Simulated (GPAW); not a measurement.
An input for GPAW 26.7.0 (CdSe (F-43m)):

```python
import json
import numpy as np
from gpaw.mpi import world
from gpaw.response.g0w0 import G0W0

gw = G0W0('full.gpw',
    filename='gw',
    kpts=[0],
    bands=(7, 11),
    ecut=90,
    nbands=112,
    integrate_gamma='WS',
    ppa=True,
    xc='rALDA',
    fxc_mode='GWG')
gw.calculate()
res = {mode: {k: v for k, v in r.items() if k != 'sigma_eskwn'}
       for mode, r in gw.all_results.items()}

if world.rank == 0:
    with open('result.json', 'w') as f:
        json.dump(res, f, default=lambda x: x.tolist())
```

```sh
mpirun -n 4 gpaw python run.py
```

The stored states that it reads are on a 4×4×4 mesh. The structure is cubic, space group F-43m (No. 216). The conventional cell has a = 6.141 Å, b = 6.141 Å, c = 6.141 Å, α = 90.00°, β = 90.00°, γ = 90.00°. Cd has 4 Se at 2.66 Å nearest. Nearest to Se lie 4 Cd at 2.66 Å. Farther neighbours and most contacts between anions are not listed.

Q: Estimate wall time and host memory on 4 MPI ranks of AMD EPYC 7R43, shared host.

It took 2.6 min; on shared hardware allow 79 s to 5.3 min. Peak host memory was 2.7 GiB.

The screening grows as filled bands × empty bands × pairs of k points, times the square of the screening basis for the matrix.

[Paths, hosts, dates, memory and timing lines, banners, echoed tables and standing remarks are left out of the program output.]

[Logs are printed without paths, hosts, clocks, repeated set-up lines and the standing remarks that a program may print on its own settings, such as how far it seeks lower states.]

[Runs of the session that timed out or met a known fault of the program may be left out.]

[Hosts, paths, dates, database ids (printed as entryN), source tags and the programs' standing remarks are cut or masked in the printed files.]
